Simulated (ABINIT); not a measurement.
Two runs on CsPbCl3 (Pm-3m).

```xyz
5
Lattice="5.6050 0.0000 0.0000 0.0000 5.6050 0.0000 0.0000 0.0000 5.6050" Properties=species:S:1:pos:R:3 pbc="T T T"
Cs    0.0000    0.0000    0.0000
Pb    2.8025    2.8025    2.8025
Cl    2.8025    2.8025    0.0000
Cl    0.0000    2.8025    2.8025
Cl    2.8025    0.0000    2.8025
```

The cell and positions come from the Crystallography Open Database and are kept as given unless a step says otherwise. Spin-orbit coupling is left out unless a run names it.

The first (ABINIT, G0W0 on PBE, norm-conserving files, 2×2×2 mesh, 158 bands, screening to 108.8 eV, Godby-Needs plasmon pole) moved the gap on the mesh from 1.93 eV to 3.17 eV.

Question: What gap does the second give (ABINIT, self-consistent COHSEX on PBE, norm-conserving files, 2×2×2 mesh, 158 bands, screening to 108.8 eV, static, carried to self-consistency)?

4.52 eV, that is +1.35 eV from the first. The static self-energy lacks the factor Z, and iterating it weakens the screening, so it overshoots.

The 2×2×2 mesh is coarse for this cell, which bears on the long-range parts of exchange and screening.

Where an edge is built on 6p states of lead, bismuth or thallium, scalar-relativistic gaps usually stand too wide, by a few tenths to over one eV.

Measured cost of this study's runs, whether or not they are used above (ABINIT, PBE, CsPbCl3, 5 atoms, cutoff 32 Ha), all on 4 MPI ranks of Arm Neoverse V1, shared host:

| run | k-mesh | bands | screening cutoff | frequencies | runs | wall time |
| --- | --- | --- | --- | --- | --- | --- |
| SCF | 4×4×4 | – | – | – | 1 | 54 s |
| states at fixed density | 2×2×2 | 172 | – | – | 1 | 94 s |
| screening | 2×2×2 | 158 | 4 Ha | plasmon pole | 1 | 60 s |
| G0W0 self-energy | 2×2×2 | 158 | 4 Ha | plasmon pole | 1 | 27 s |
| self-consistent COHSEX self-energy, one cycle | 2×2×2 | 158 | 4 Ha | – | 8 | 85 to 87 s each |
| screening, one cycle | 2×2×2 | 158 | 4 Ha | – | 12 | 19 to 43 s each |

Each time is that of one step. Some steps read the files of earlier runs, which need not all be listed here.

[Paths, hosts, dates, memory and timing lines, banners, echoed tables and standing remarks are left out of the program output.]

[Logs are printed without paths, hosts, clocks, repeated set-up lines and the standing remarks that a program may print on its own settings, such as how far it seeks lower states.]

[Runs of the session that timed out or met a known fault of the program may be left out.]

[Hosts, paths, dates, database ids (printed as entryN), source tags and the programs' standing remarks are cut or masked in the printed files.]

[G0W0 gaps are taken among the corrected bands and points alone; a level outside them can change the order at an edge.]

[Where the unnamed code stands beside ABINIT at settings called matched, ABINIT's density can come from a denser mesh and the files from another edition; pairs whose starting gaps differed by over 0.03 eV were left out, so agreement reads better than it is.]
